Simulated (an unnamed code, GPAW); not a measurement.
# Cost against accuracy in the optics of BiAsSe2 (model structure), part 2 of 2

Settings are changed, step by step, from a base run on BiAsSe2 (model structure). The structure is a model built here, which may or may not match a known phase. It was built so: 1 of the 2 Bi atoms of the cell replaced by As in the C2/m structure of BiSe. The cell is first relaxed with the unnamed code.

GPAW 26.7.0; DFT, RPBE, plane-wave PAW (GPAW data sets), scalar-relativistic, RPA, optical limit.

So far. Step 3 (Ground state): There are states at the Fermi level within the smearing, so the occupations stay smeared and the carriers get a Drude term. Step 6 (Broadening, 0.02 eV): The centre of weight of the strongest loss peak goes from 17.1 to 17.0 eV.

### 8. Carrier damping, 0.01 eV

The carriers' scattering rate is a typed number in the Drude term.

df.py

```python
from gpaw.response.df import DielectricFunction

df = DielectricFunction('full.gpw', frequencies={'type': 'nonlinear', 'domega0': 0.03, 'omega2': 8},
                        ecut=50,
                        eta=0.1,
                        nbands=73,
                        rate=0.01,
                        txt='df.txt')
for direction in ['x']:
    df.get_dielectric_function(xc='RPA', direction=direction, filename=f'df_{direction}.csv')
```

On the command line:

```bash
$ OMP_NUM_THREADS=1 python df.py
```

Output:

```text
Using integrator: PointIntegrator
NonLinearFrequencyDescriptor(from 0.000 to 53.918 eV, 475 points)
Nonperiodic BCs:  [False False False]
Using integrator: PointIntegrator
NonLinearFrequencyDescriptor(from 0.000 to 53.918 eV, 475 points)
Nonperiodic BCs:  [False False False]
Using integrator: PointIntegrator

Calculating chi0 body with:
    Ground state adapter containing:
    Number of spins: 1
    Number of kpoints: 384
    Number of irreducible kpoints: 114
    Number of completely occupied states: 15
    Number of partially occupied states: 18

[...]
Integral kind: spectral function wings

Calculating drude chi0 with:
    Number of frequency points:475
    Plasma frequency decay rate: 0.01 eV

    Ground state adapter containing:
    Number of spins: 1
    Number of kpoints: 384
    Number of irreducible kpoints: 114
    Number of completely occupied states: 15
    Number of partially occupied states: 18

Symmetries of q_c:
    Direct symmetries (Uq -> q): 2
    Indirect symmetries (TUq -> q): 2
In total 4 allowed symmetries.

114 groups of equivalent kpoints. 70.3125% reduction.

Integral kind: intraband
Plasma frequency:
[[3.19+0.j   0.  -0.j   0.  -1.82j]
 [0.  -0.j   3.47-0.j   0.  +0.j  ]
 [0.  -1.82j 0.  +0.j   4.49+0.j  ]]
```

Read-outs, printed or worked out from the files:

* centre of weight of the strongest loss peak in the window: 17.10 eV

The Im ε has structure finer than the step of the table below, so its rows give means over 0.5 eV, whole bins alone (the curve runs from 0.305 to 25.0 eV). Peaks (eV: height): base run 3.30: 8.70; carrier damping, 0.01 eV 0.59: 9.29, 0.94: 10.5, 3.30: 8.64, 8.96: 4.82.

The runs together. Table of Im ε by photon energy; means over each step:

```tsv
photon energy (eV)	base run	carrier damping, 0.01 eV
1.0	10.4	8.38
1.5	5.07	4.50
2.0	5.05	4.82
2.5	5.55	5.43
3.0	6.98	6.91
3.5	7.87	7.83
4.0	6.84	6.82
4.5	7.08	7.06
5.0	6.26	6.25
5.5	5.48	5.47
6.0	4.79	4.78
6.5	3.97	3.96
7.0	3.84	3.84
7.5	4.13	4.12
8.0	3.79	3.79
8.5	4.15	4.14
9.0	4.46	4.46
9.5	3.20	3.20
10.0	2.37	2.36
10.5	2.03	2.02
11.0	1.55	1.55
11.5	1.38	1.37
12.0	1.16	1.16
12.5	1.08	1.08
13.0	0.957	0.956
13.5	0.883	0.882
14.0	0.791	0.791
14.5	0.740	0.740
15.0	0.606	0.605
15.5	0.476	0.476
16.0	0.408	0.407
16.5	0.373	0.372
17.0	0.354	0.354
17.5	0.341	0.341
18.0	0.297	0.297
18.5	0.277	0.276
19.0	0.269	0.269
19.5	0.265	0.264
20.0	0.241	0.241
20.5	0.233	0.233
21.0	0.212	0.212
21.5	0.190	0.190
22.0	0.182	0.182
22.5	0.168	0.168
23.0	0.164	0.164
23.5	0.171	0.171
24.0	0.203	0.203
24.5	0.219	0.219
```

The centre of weight of the strongest loss peak stays at 17.1 eV.

### 9. Local-field cutoff, 130 eV

Local fields come from the short-wavelength part of the response; the cutoff sets how many plane waves describe it.

df.py

```python
from gpaw.response.df import DielectricFunction

df = DielectricFunction('full.gpw', frequencies={'type': 'nonlinear', 'domega0': 0.03, 'omega2': 8},
                        ecut=130,
                        eta=0.1,
                        nbands=73,
                        rate=0.1,
                        txt='df.txt')
for direction in ['z']:
    df.get_dielectric_function(xc='RPA', direction=direction, filename=f'df_{direction}.csv')
```

On the command line:

```bash
$ OMP_NUM_THREADS=1 python df.py
```

Output:

```text
Using integrator: PointIntegrator
NonLinearFrequencyDescriptor(from 0.000 to 53.918 eV, 475 points)
Nonperiodic BCs:  [False False False]
Using integrator: PointIntegrator
NonLinearFrequencyDescriptor(from 0.000 to 53.918 eV, 475 points)
Nonperiodic BCs:  [False False False]
Using integrator: PointIntegrator

Calculating chi0 body with:
    Ground state adapter containing:
    Number of spins: 1
    Number of kpoints: 384
    Number of irreducible kpoints: 114
    Number of completely occupied states: 15
    Number of partially occupied states: 18

[...]
Integral kind: spectral function wings

Calculating drude chi0 with:
    Number of frequency points:475
    Plasma frequency decay rate: 0.1 eV

    Ground state adapter containing:
    Number of spins: 1
    Number of kpoints: 384
    Number of irreducible kpoints: 114
    Number of completely occupied states: 15
    Number of partially occupied states: 18

Symmetries of q_c:
    Direct symmetries (Uq -> q): 2
    Indirect symmetries (TUq -> q): 2
In total 4 allowed symmetries.

114 groups of equivalent kpoints. 70.3125% reduction.

Integral kind: intraband
Plasma frequency:
[[3.19+0.j   0.  -0.j   0.  -1.82j]
 [0.  -0.j   3.47-0.j   0.  +0.j  ]
 [0.  -1.82j 0.  +0.j   4.49+0.j  ]]
```

This step gave:

| Item | Value |
| --- | --- |
| centre of weight of the main loss peak, E along z | 16.46 eV |

The Im ε has structure finer than the step of the table below, so its rows give means over 1 eV, whole bins alone (the curve runs from 0.305 to 25.0 eV). Peaks (eV: height): base run 2.7: 14.4; local-field cutoff, 130 eV 2.7: 13.9.

The runs together. The Im ε by photon energy; means over each step:

```tsv
photon energy (eV)	base run	local-field cutoff, 130 eV
1	22.4	22.4
2	8.58	8.40
3	11.2	10.9
4	6.39	6.42
5	3.74	3.87
6	1.95	2.04
7	0.995	1.00
8	1.70	1.68
9	2.28	2.26
10	2.36	2.36
11	1.51	1.52
12	0.981	0.984
13	0.809	0.812
14	0.830	0.832
15	0.766	0.767
16	0.526	0.529
17	0.493	0.492
18	0.492	0.493
19	0.370	0.371
20	0.318	0.318
21	0.288	0.288
22	0.259	0.259
23	0.251	0.249
24	0.257	0.254
```

### 10. Result

Missteps, static runs and runs along another axis are left out of this table.

Results by setting:

```tsv
no.	run	centre of weight of the strongest loss peak in the window (eV)
1	dielectric function, RPA	17.10
2	broadening, 0.02 eV	17.05
3	carrier damping, 0.01 eV	17.10
```

### 11. Summary of results

| Property | Result |
| --- | --- |
| centre of weight of the strongest loss peak in the window, first axis | 17.1 eV |

In words: The centre of weight of the loss peak changes by under 1 % in “broadening, 0.02 eV” and “carrier damping, 0.01 eV”. The carriers' damping of 0.1 eV is typed, not computed; it shapes the response at the lowest energies. Spin-orbit coupling is left out although heavy atoms are present. GPAW's carrier term has the form −ωp²/(ω + i·rate)², which damps like twice the rate and fails at low energy, so the curves leave the lowest energies out. In the base run the sum runs over mesh points 0.18 Å⁻¹ apart with no interpolation, so peaks are partly noise of the mesh, and the Drude plasma energy, a sum over the Fermi surface, isn't converged.

[Machine, clock and banner lines and Python warnings are left out of the logs.]

[Logs are printed without paths, hosts, clocks, repeated set-up lines and the standing remarks that a program may print on its own settings, such as how far it seeks lower states.]

[Hosts, paths, dates, database ids (printed as entryN), source tags and the programs' standing remarks are cut or masked in the printed files.]
